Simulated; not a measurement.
**V_C (site 1) (+2) in a 108-atom cell of SiC (P6_3mc)**

Aim: the structure, spin and electronic states of V_C (site 1) in SiC (P6_3mc) with charge +2. The model is a cell of 108 host atoms with 1 C taken out.

Main program and level: unnamed code; plane-wave PAW DFT, r2SCAN and PBEsol; relaxation and single points of a defect supercell at fixed charge in a uniform background.

## (1) The starting structure

The cell holds 107 atoms: 54 Si and 53 C. Cell: a = 9.236 Å, b = 9.236 Å, c = 15.108 Å, α = 90.0°, β = 90.0°, γ = 120.0°. It derives from SiC (space group P6_3mc). Nearest the centre at fractional (0.556, 0.444, 0.542): Si88 at 1.89 Å, Si53 at 1.89 Å, Si100 at 1.89 Å, Si51 at 1.89 Å, C47 at 3.08 Å, C94 at 3.08 Å, C106 at 3.08 Å, C11 at 3.08 Å. The cell carries charge +2.

Known beforehand: the electronic dielectric constant, (7.09, 7.09, 7.35), and the static one, (10.43, 10.43, 10.95), computed on the host (DFPT, PBEsol, on the r2SCAN cell), and a cell off the functional's own equilibrium shifts the ionic part.

The cell's shortest repeat is 9.2 Å.

The total moment is held at 2 μB.

## (2) Relaxing the atoms, r2SCAN

Each atom starts 0.05 Å or so off its site in a random direction: a symmetric start keeps its symmetry, and would miss off-centre moves and Jahn–Teller distortions. Forces are taken at one point at (¼, ¼, ¼). The cell holds 2 electrons fewer than the neutral one, with a uniform background that keeps it neutral on the whole. The moment is locked at 2 μB to get this spin state; other moments, where tried, are runs of their own.

Input file qp2_M2.relax/input.yaml:

```yaml
crystal:
  lattice:
    - [3.07866498, 0.0, 0.0]
    - [-1.53933249, 2.66620208, 0.0]
    - [0.0, 0.0, 15.1078644]
  atoms:
    - { symbol: Si, position: [0.33333333, 0.66666667, 0.8329854] }
    - { symbol: Si, position: [0.66666667, 0.33333333, 0.3329854] }
    - { symbol: Si, position: [0.66666667, 0.33333333, 0.66650102] }
    - { symbol: Si, position: [0.33333333, 0.66666667, 0.16650102] }
    - { symbol: Si, position: [0.0, 0.0, 0.49972248] }
    - { symbol: Si, position: [0.0, 0.0, 0.99972248] }
    - { symbol: C, position: [0.0, 0.0, 0.87436694] }
    - { symbol: C, position: [0.0, 0.0, 0.37436694] }
    - { symbol: C, position: [0.33333333, 0.66666667, 0.70799668] }
    - { symbol: C, position: [0.66666667, 0.33333333, 0.20799668] }
    - { symbol: C, position: [0.66666667, 0.33333333, 0.54152848] }
    - { symbol: C, position: [0.33333333, 0.66666667, 0.04152848] }
  supercell: [3, 3, 1]
  defects: [{ vacancy: 58 }]
total_charge: 2
basis:
  ecutwfc: 500
  xc_grid: 2
hamiltonian:
  xc: r2scan
  pseudopotentials: { kind: paw, paw: { folder: soft_1 } }
kpoints:
  mp_grid: { grid: [1, 1, 1], shift: [0.25, 0.25, 0.25] }
magnetization:
  spin_polarized: true
  initial_magnetization: 2
  spin_locking: { lock_magnetization: hard }
scf:
  occupations: { method: fixed }
  max_iter: 60
output:
  forces: true
  charged_corrections:
    epsilon: [7.09, 7.09, 7.35]
    static_epsilon: [10.43, 10.43, 10.95]
relax:
  f_tol: 0.02
  max_steps: 80
  random_displacement: { amplitude: 0.05, seed: 7307 }
checkpoint:
  write: "../qp2_M2.relax.run"
  compress: false
  write_wavefunctions: true
  write_every: 100000
```

Command:

```bash
$ dft run input.yaml --threads 4 --pin off --max-ram 15073MiB --backend cpu --events-out ev --progress --plain --runs-dir out
```

Numbers of over 12 decimals in the logs are rounded to 6 here.

The log of the run:

```text
[... repeated set-up lines and file paths are left out, and long positions are rounded to six places ...]
Warning: This run holds its total moment fixed (magnetization.spin_locking.lock_magnetization: hard) and mixes its density by anderson or broyden (scf.mixing.algorithm, typed or taken by auto). [...]
Engine: dft, aarch64-unknown-linux-gnu
Pseudopotentials: kind: paw
Pseudopotential: Si, paw, valence charge 4, recommended cutoff 500 eV (meta_gga), soft_1/Si.paw
Pseudopotential: C, paw, valence charge 4, recommended cutoff 500 eV (meta_gga), soft_1/C.paw
Functional definition: r2SCAN
  parameter k0 = 0.174
  parameter k1 = 0.065
  parameter a1 = 4.9479
  exchange = r2scan_x(k0 = k0, k1 = k1, a1 = a1)
  correlation = r2scan_c
Crystal: 107 atoms, lattice volume = 1116.095 Å³
Basis set: ecut = 500 eV, 28399 PW (Γ), exchange–correlation on 144×144×240 points (8 copies of the dense FFT grid, shifted against one another)
Bands: 321, of which v1, the nominal top of the filled ones, is band 213 counted from 1 (212 counted from 0)
Symmetry: 1 space group operations
k-points: 1
Non-local potential: Si, projectors of the file, l = 0: 2, l = 1: 2, l = 2: 1
Non-local potential: C, projectors of the file, l = 0: 2, l = 1: 2, l = 2: 1
PAW form: soft (Blöchl's): semilocal exchange-correlation on the pseudo side does not see the compensation charge
PAW frozen core: Si, regenerated for the run's functional (the file was generated under x = pbe(κ = 0.804, μ = 0.219515), c = pbe(β = 0.066725))
PAW frozen core: C, regenerated for the run's functional (the file was generated under x = pbe(κ = 0.804, μ = 0.219515), c = pbe(β = 0.066725))
PAW one-centre angular grid: Si, 302 points (default); XC on 160 Gauss nodes
PAW one-centre angular grid: C, 302 points (default); XC on 219 of its mesh's 2255 points in the sphere
Initial density: superposition of atomic densities (chi_scale 0.1, normalization cell)
Starting moments: Σ|m| = 2 μB on 107 of 107 sites
Initial wavefunctions: pseudopotential atomic-orbital guess
Functional: x = r2scan, c = r2scan; τ floored in thin density (d = 2e-4 eV/Å³)
SCF iter   1: F=—  HF=-47972.279085 eV  |F-HF|=—  |Δ(HF+E_count)|=         —  Δρ=7.34e-2 (↑7.24e-2 ↓7.34e-2)  dr2=3.09e2  dr2_τ=7.46e0  dr2_m=1.19e-1  M=2.000 μB ∫|m|=2.007 μB  β_m=1.20  ethr=3.10e-3  ⟨swp⟩=5.0  Hψ=2198  notcnv=0  defer=210
preconditioner: auto → Resta (q_TF=auto, 2.324 Å⁻¹)  ε∞=3.8  [insulator: Δε(μ)=0.050 eV  Ē_g=13.688 eV  n_scr=244 (ndim 8)  ℏωp=22.9 eV  f_vac=0.000  ε∞_Penn≈3.8]
spin=Collinear: Resta preconditioning applied to the charge; magnetization (m = ρ↑ − ρ↓) channel mixes plain (no charge-response kernel on spin).
SCF iter   2: F=—  HF=-47911.781111 eV  |F-HF|=—  |Δ(HF+E_count)|=    6.05e1  Δρ=4.22e-2 (↑4.22e-2 ↓4.16e-2)  dr2=9.74e1  dr2_τ=4.08e-1  dr2_m=7.10e-3  M=2.000 μB ∫|m|=2.166 μB  β_m=1.20  ethr=3.10e-3  ⟨swp⟩=3.5  Hψ=1103  notcnv=0  defer=210  κ⁻¹=1.0e0(r=1)
SCF iter   3: F=—  HF=-47894.720983 eV  |F-HF|=—  |Δ(HF+E_count)|=    1.71e1  Δρ=1.60e-2 (↑1.57e-2 ↓1.60e-2)  dr2=9.65e0  dr2_τ=3.52e-2  dr2_m=2.56e-2  M=2.000 μB ∫|m|=2.220 μB  β_m=1.20  ethr=3.10e-3  ⟨swp⟩=3.5  Hψ=987  notcnv=0  defer=211  κ⁻¹=5.8e-2(r=2)
SCF iter   4: F=—  HF=-47895.283772 eV  |F-HF|=—  |Δ(HF+E_count)|=   5.63e-1  Δρ=1.12e-2 (↑1.11e-2 ↓1.12e-2)  dr2=3.83e0  dr2_τ=1.67e-2  dr2_m=2.17e-3  M=2.000 μB ∫|m|=2.260 μB  β_m=1.20  ethr=2.27e-3  ⟨swp⟩=2.0  Hψ=822  notcnv=0  defer=211  κ⁻¹=1.0e-2(r=3)
SCF iter   5: F=—  HF=-47895.772791 eV  |F-HF|=—  |Δ(HF+E_count)|=   4.89e-1  Δρ=4.52e-3 (↑4.45e-3 ↓4.52e-3)  dr2=7.57e-1  dr2_τ=3.18e-3  dr2_m=2.75e-3  M=2.000 μB ∫|m|=2.375 μB  β_m=1.20  ethr=8.99e-4  ⟨swp⟩=3.5  Hψ=641  notcnv=0  defer=212  κ⁻¹=5.8e-4(r=4)
SCF iter   6: F=—  HF=-47895.852992 eV  |F-HF|=—  |Δ(HF+E_count)|=   8.02e-2  Δρ=1.73e-3 (↑1.57e-3 ↓1.73e-3)  dr2=1.00e-1  dr2_τ=9.90e-4  dr2_m=5.26e-3  M=2.000 μB ∫|m|=2.249 μB  β_m=1.20  ethr=1.78e-4  ⟨swp⟩=3.0  Hψ=871  notcnv=0  defer=212  κ⁻¹=2.9e-4(r=5)
SCF iter   7: F=—  HF=-47895.874431 eV  |F-HF|=—  |Δ(HF+E_count)|=   2.14e-2  Δρ=7.47e-4 (↑6.13e-4 ↓7.47e-4)  dr2=2.41e-2  dr2_τ=1.28e-4  dr2_m=5.73e-4  M=2.000 μB ∫|m|=2.264 μB  β_m=1.20  ethr=2.35e-5  ⟨swp⟩=4.0  Hψ=869  notcnv=0  defer=212  κ⁻¹=6.3e-5(r=6)
SCF iter   8: F=—  HF=-47895.876065 eV  |F-HF|=—  |Δ(HF+E_count)|=   1.63e-3  Δρ=3.71e-4 (↑3.71e-4 ↓3.60e-4)  dr2=4.76e-3  dr2_τ=3.17e-5  dr2_m=1.05e-4  M=2.000 μB ∫|m|=2.277 μB  β_m=1.20  ethr=5.65e-6  ⟨swp⟩=3.0  Hψ=790  notcnv=0  defer=212  κ⁻¹=1.7e-5(r=7)
SCF iter   9: F=—  HF=-47895.876487 eV  |F-HF|=—  |Δ(HF+E_count)|=   4.22e-4  Δρ=2.22e-4 (↑2.17e-4 ↓2.22e-4)  dr2=1.26e-3  dr2_τ=8.91e-6  dr2_m=7.07e-6  M=2.000 μB ∫|m|=2.269 μB  β_m=1.20  ethr=1.12e-6  ⟨swp⟩=2.0  Hψ=966  notcnv=0  defer=212  κ⁻¹=5.9e-6(r=8)
SCF iter  10: F=—  HF=-47895.876914 eV  |F-HF|=—  |Δ(HF+E_count)|=   4.28e-4  Δρ=1.06e-4 (↑1.05e-4 ↓1.06e-4)  dr2=3.44e-4  dr2_τ=1.90e-6  dr2_m=2.32e-6  M=2.000 μB ∫|m|=2.271 μB  β_m=1.20  ethr=2.96e-7  ⟨swp⟩=2.0  Hψ=749  notcnv=0  defer=212  κ⁻¹=1.4e-6(r=8)
SCF iter  11: F=—  HF=-47895.877019 eV  |F-HF|=—  |Δ(HF+E_count)|=   1.04e-4  Δρ=4.85e-5 (↑4.60e-5 ↓4.85e-5)  dr2=8.02e-5  dr2_τ=4.76e-7  dr2_m=2.03e-6  M=2.000 μB ∫|m|=2.272 μB  β_m=1.20  ethr=8.07e-8  ⟨swp⟩=2.0  Hψ=757  notcnv=0  defer=212  κ⁻¹=1.9e-5(r=8)
SCF iter  12: F=—  HF=-47895.877052 eV  |F-HF|=—  |Δ(HF+E_count)|=   3.27e-5  Δρ=1.92e-5 (↑1.92e-5 ↓1.69e-5)  dr2=1.93e-5  dr2_τ=5.49e-8  dr2_m=5.06e-7  M=2.000 μB ∫|m|=2.271 μB  β_m=1.20  ethr=1.88e-8  ⟨swp⟩=2.0  Hψ=757  notcnv=0  defer=212  κ⁻¹=2.0e-6(r=8)
SCF iter  13: F=—  HF=-47895.877055 eV  |F-HF|=—  |Δ(HF+E_count)|=   3.40e-6  Δρ=1.18e-5 (↑1.18e-5 ↓1.06e-5)  dr2=7.34e-6  dr2_τ=2.02e-8  dr2_m=1.93e-7  M=2.000 μB ∫|m|=2.271 μB  β_m=1.20  ethr=2.35e-9  ⟨swp⟩=4.5  Hψ=1823  notcnv=0  κ⁻¹=4.0e-6(r=8)
SCF iter  14: F=—  HF=-47895.877056 eV  |F-HF|=—  |Δ(HF+E_count)|=   1.09e-6  Δρ=8.64e-6 (↑8.64e-6 ↓7.43e-6)  dr2=3.34e-6  dr2_τ=7.42e-9  dr2_m=7.92e-8  M=2.000 μB ∫|m|=2.271 μB  β_m=1.20  ethr=1.72e-9  ⟨swp⟩=4.0  Hψ=1796  notcnv=0  κ⁻¹=1.3e-5(r=8)
SCF iter  15: F=-47895.877056 eV  HF=-47895.877057 eV  |F-HF|=4.28e-7  |Δ(HF+E_count)|=   8.43e-7  Δρ=6.06e-6 (↑6.06e-6 ↓4.78e-6)  dr2=1.68e-6  dr2_τ=3.90e-9  dr2_m=3.42e-8  M=2.000 μB ∫|m|=2.271 μB  ethr=7.83e-10  ⟨swp⟩=4.0  Hψ=1706  notcnv=0
SCF 1 converged in 15 iterations: F = -47895.877056 eV  dr2 = 1.68e-6
  greatest PAW one-centre occupation: 0.670 electrons in one spin orbital (limit 2), on the C atom at site 90 (counted from 0), in its partial waves of l = 0
[...]
relax step   7: F+E_penalty+E_count = -47899.41719190 eV  Δ(F+E_penalty+E_count) = -4.589e-4 eV  max|allowed force component| = 3.467e-2 eV/Å  Δτ_max = 0.0073 Å  (9 SCF iters, accepted)
relax step   8: F+E_penalty+E_count = -47899.41792676 eV  Δ(F+E_penalty+E_count) = -7.349e-4 eV  max|allowed force component| = 6.153e-2 eV/Å  Δτ_max = 0.0243 Å  (9 SCF iters, dr2 threshold 1.20e-6 eV, accepted)
relax step   9: F+E_penalty+E_count = -47899.41861840 eV  Δ(F+E_penalty+E_count) = -6.916e-4 eV  max|allowed force component| = 4.012e-2 eV/Å  Δτ_max = 0.0048 Å  (6 SCF iters, dr2 threshold 3.79e-6 eV, accepted)
relax step  10: F+E_penalty+E_count = -47899.41924225 eV  Δ(F+E_penalty+E_count) = -6.239e-4 eV  max|allowed force component| = 1.280e-2 eV/Å  Δτ_max = 0.0095 Å  (8 SCF iters, dr2 threshold 6.84e-7 eV, accepted)
iter 1 solved again at ethr=1.91e-11 eV; its pass at ethr=3.10e-3 eV (dr2=8.15e-8 eV) is discarded
SCF iter   1: F=—  HF=-47899.419242 eV  |F-HF|=—  |Δ(HF+E_count)|=         —  Δρ=1.59e-6 (↑1.59e-6 ↓1.55e-6)  dr2=8.13e-8  dr2_τ=3.83e-10  dr2_m=1.91e-9  M=2.000 μB ∫|m|=2.293 μB  β_m=1.20  ethr=1.91e-11  ⟨swp⟩=1.0  Hψ=1448  notcnv=0  defer=207
SCF iter   2: F=-47899.419242 eV  HF=-47899.419242 eV  |F-HF|=2.32e-8  |Δ(HF+E_count)|=   2.60e-8  Δρ=1.18e-6 (↑1.18e-6 ↓1.12e-6)  dr2=4.50e-8  dr2_τ=1.63e-10  dr2_m=3.25e-10  M=2.000 μB ∫|m|=2.293 μB  ethr=1.91e-11  ⟨swp⟩=2.0  Hψ=1603  notcnv=0
SCF 11 converged in 2 iterations: F = -47899.419242 eV  dr2 = 4.50e-8
relax step  11: F+E_penalty+E_count = -47899.41924227 eV  Δ(F+E_penalty+E_count) = -1.652e-8 eV  max|allowed force component| = 1.283e-2 eV/Å  Δτ_max = 0.0000 Å  (2 SCF iters, accepted)
NSCF: frozen V_eff on 1 k-points
the band table was solved once a step of the walk had ended and its energy, with any forces and stress, was formed, with the checks that follow a solve (3337 applications of the Hamiltonian). They found nothing against the state; [...]
iter 1 solved again at ethr=1.06e-11 eV; its pass at ethr=3.10e-3 eV (dr2=4.50e-8 eV) is discarded
SCF iter   1: F=—  HF=-47899.419242 eV  |F-HF|=—  |Δ(HF+E_count)|=         —  Δρ=1.18e-6 (↑1.18e-6 ↓1.13e-6)  dr2=4.50e-8  dr2_τ=1.63e-10  dr2_m=3.28e-10  M=2.000 μB ∫|m|=2.293 μB  β_m=1.20  ethr=1.06e-11  ⟨swp⟩=1.0  Hψ=1788  notcnv=0
SCF iter   2: F=-47899.419242 eV  HF=-47899.419242 eV  |F-HF|=1.64e-8  |Δ(HF+E_count)|=   1.33e-8  Δρ=8.94e-7 (↑8.94e-7 ↓8.58e-7)  dr2=2.59e-8  dr2_τ=9.27e-11  dr2_m=7.75e-11  M=2.000 μB ∫|m|=2.293 μB  ethr=1.06e-11  ⟨swp⟩=3.0  Hψ=1394  notcnv=0
SCF 12 converged in 2 iterations: F = -47899.419242 eV  dr2 = 2.59e-8
NSCF: frozen V_eff on 1 k-points
the band table was solved once a step of the walk had ended and its energy, with any forces and stress, was formed, with the checks that follow a solve (2077 applications of the Hamiltonian). They found nothing against the state; [...]
SCF converged after 2 iterations
Stability not checked: this state was not tested for a lower state beside it, because the mixer in use, unlike msr1, does not test its closes by its own steps (another_mixer; see scf.mixing.algorithm and scf.lower_state_search)
Magnetization: 2.0000 μB (214.0000 up, 212.0000 down)
Absolute magnetization: 2.2997 μB (∫|ρ↑−ρ↓|, with the PAW one-centre terms)
Spin contamination: 0.0169 ħ² per cell (⟨S²⟩ above its minimum at these occupations)
Per-site moments (μB) at R_I (Å): [(0.000801874, 0.775236), (0.000846326, 0.774664), (0.00171332, 0.774752), [... 104 left out ...]
Free energy (F): -47899.419242 eV
Harris-Foulkes:  -47899.419242 eV  (|F-HF|=1.64e-8)
Internal energy: -47899.419242 eV  (E = F + TS)
E sigma→0 (E₀):  -47899.419242 eV
Fermi energy:    9.755145 (↑ 10.467468, ↓ 8.877735) eV
--- Per-component energies (eV) ---
  E_band       = 1313.248852
  E_kinetic    = 7071.849962
  E_local      = -5216.818917  (includes V_loc(G=0)·N_el)
  E_nonlocal   = 2350.951117
  E_hartree    = 1784.749933
  E_xc         = -5403.481375
  E_vxc        = -6259.391602  (∫ρ·V_xc dr)
  E_paw        = -33369.812362  (= ΣΔE_a)
  E_vpaw       = -493.806782  (= ΣTr[D̂ρ^β])
  E_aug_tail   = 0.000799  (compensation charges beyond the density's cutoff)
  E_vtau       = 290.964752  (kinetic-family band-sum trace: ∫τ·v_τ [+ j·A + Jᵃ·Aᵃ] dr)
  E_ewald      = -15111.417996
  E_core_change = -5.440403  (= ΣΔE_core)
  E_smearing   = -0.000000  (= −TS)
  E_closure    = 0.000000  (closes the sum)
  E_deformation_potential = 35.943400  (in the stress; not in F)
  Σ components = -47899.419242   (vs F -47899.419242, Δ=0.00e0)
--- Forces (eV/Å), atoms counted from 1 ---
  atom   1  Si     0.00284304     0.00062361    -0.00617601
  atom   2  Si    -0.00039529    -0.00096238    -0.00061937
  [... 8 atoms left out ...]
  atom  11  C      0.00026762    -0.00321693    -0.00168606
  [... 11 atoms left out ...]
  atom  23  C     -0.00007751    -0.00053141    -0.00123179
  [... 23 atoms left out ...]
  atom  47  C      0.00161280    -0.00441183     0.00065659
  [... 3 atoms left out ...]
  atom  51  Si     0.00486966    -0.00506721     0.00602536
  [... 1 atom left out ...]
  atom  53  Si    -0.01282599    -0.00985192    -0.00755457
  [... 16 atoms left out ...]
  atom  70  C      0.00059729    -0.00264100     0.00071259
  [... 17 atoms left out ...]
  atom  88  Si    -0.00069190     0.00380362     0.00039165
  [... 5 atoms left out ...]
  atom  94  C      0.00258502    -0.00170739     0.00291717
  [... 5 atoms left out ...]
  atom 100  Si     0.00354674     0.01060334    -0.00005338
  [... 5 atoms left out ...]
  atom 106  C      0.00025809     0.00123794     0.00148393
  [... 1 atom left out ...]
  max |Σ_I F_I| component: 2.28e-2 eV/Å
--- Charged-cell corrections in eV (Makov–Payne, q = +2.000 e, ε = [10.430, 10.430, 10.950]) ---
  F (periodic)     = -47899.419242  (uncorrected; the corrections below are reported, never added to it)
  E_corr1          = +0.666091  (monopole, q²α_M/2ε̄L, of the cell on which ε is isotropic)
  F Makov-Payne    = -47898.753151  (F + E_corr1; no measured alignment; for a localised charge, not one spread in a band: unchecked)
  no potential alignment in this run, which stands beside a crystal: run the host's input off dft write-host-input, and read the two finished runs by dft place-levels (neither reads a slab, a wire or a sheet, whose cell leaves a vacuum)
--- Band table (eV) ---
  k-point 0 ↑: bands = ["-6.4900", "-6.2185", "-6.0226", "-5.9736", [... 313 left out ...] "17.9888", "18.0024", "18.0288", "18.0722"]
  k-point 0 ↓: bands = ["-6.4649", "-6.1939", "-6.0036", "-5.9446", [... 313 left out ...] "18.0144", "18.0312", "18.0564", "18.0925"]
--- Relaxed structure (11 steps of the walk, 11 accepted, 0 SCFs on fresh bases) ---
  F+E_penalty+E_count = -47899.41924227 eV   max|allowed force component| = 1.283e-2 eV/Å
  atoms:
    - { symbol: Si, position: [0.111771, 0.221410, 0.832809] }
    - { symbol: Si, position: [0.222840, 0.113134, 0.333339] }
    [... 8 atoms left out ...]
    - { symbol: C, position: [0.218876, 0.108067, 0.541746] }
    [... 11 atoms left out ...]
    - { symbol: C, position: [0.221729, 0.445980, 0.541826] }
    [... 23 atoms left out ...]
    - { symbol: C, position: [0.555034, 0.115667, 0.541378] }
    [... 3 atoms left out ...]
    - { symbol: Si, position: [0.548355, 0.438976, 0.667724] }
    [... 1 atom left out ...]
    - { symbol: Si, position: [0.325860, 0.327880, 0.503200] }
    [... 16 atoms left out ...]
    - { symbol: C, position: [0.556145, 0.776236, 0.541034] }
    [... 17 atoms left out ...]
    - { symbol: Si, position: [0.672246, 0.336653, 0.497988] }
    [... 5 atoms left out ...]
    - { symbol: C, position: [0.889901, 0.447739, 0.541416] }
    [... 5 atoms left out ...]
    - { symbol: Si, position: [0.677123, 0.675107, 0.497036] }
    [... 5 atoms left out ...]
    - { symbol: C, position: [0.893272, 0.781762, 0.540801] }
    [... 1 atom left out ...]
```

Wall time 11 min (4 threads of Arm Neoverse V2, shared host); peak memory 5.2 GiB.

Relaxation path:

| step | energy less that of the first step (eV) | largest force component (eV/Å) |
| --- | --- | --- |
| 1 | 0.0000 | 2.1746 |
| 2 | -2.6539 | 1.2724 |
| 3 | -3.5309 | 0.1673 |
| 4 | -3.5383 | 0.0480 |
| 5 | -3.5394 | 0.0262 |
| 6 | -3.5397 | 0.0335 |
| 7 | -3.5401 | 0.0347 |
| 8 | -3.5409 | 0.0615 |
| 9 | -3.5416 | 0.0401 |
| 10 | -3.5422 | 0.0128 |
| 11 | -3.5422 | 0.0128 |

The atoms that moved most (Å, from the sites as typed, ahead of the random displacement, the mean shift of all atoms taken out):

| atom | dx | dy | dz | length |
| --- | --- | --- | --- | --- |
| Si100 | 0.056 | 0.065 | -0.034 | 0.092 |
| Si53 | -0.045 | -0.047 | 0.059 | 0.088 |
| Si51 | -0.043 | -0.047 | 0.025 | 0.068 |
| C92 | -0.025 | -0.021 | -0.048 | 0.059 |
| C56 | 0.009 | 0.020 | 0.046 | 0.051 |
| Si88 | 0.035 | 0.024 | -0.019 | 0.046 |
| C47 | -0.027 | 0.034 | 0.005 | 0.043 |
| C106 | 0.021 | 0.029 | -0.004 | 0.036 |

The largest force component ends at 0.0128 eV/Å, within the tolerance of 0.02 eV/Å. The energy fell by 3.54 eV, counted from the randomly displaced start.

The atoms nearest to the centre after the run:

| atom | distance (Å) |
| --- | --- |
| Si51 | 1.907 |
| Si88 | 1.913 |
| Si53 | 1.926 |
| Si100 | 1.964 |
| C92 | 3.017 |
| C47 | 3.034 |
| C56 | 3.045 |
| C57 | 3.059 |
| C70 | 3.062 |
| C91 | 3.070 |
| C94 | 3.073 |
| C45 | 3.083 |
| C23 | 3.090 |
| C11 | 3.108 |
| C103 | 3.117 |
| C106 | 3.117 |

(Part 1 of 3 ends here.)

[Logs are printed without paths, hosts, clocks, repeated set-up lines and the standing remarks that a program may print on its own settings, such as how far it seeks lower states.]

[Hosts, paths, dates, database ids (printed as entryN), source tags and the programs' standing remarks are cut or masked in the printed files.]

[A defect's name tells the site on which it was built; relaxed atoms can leave that site.]

[For some hosts the program warned that the k-mesh of the response run may be too coarse for force constants and the static dielectric constant; such warnings are not shown here.]
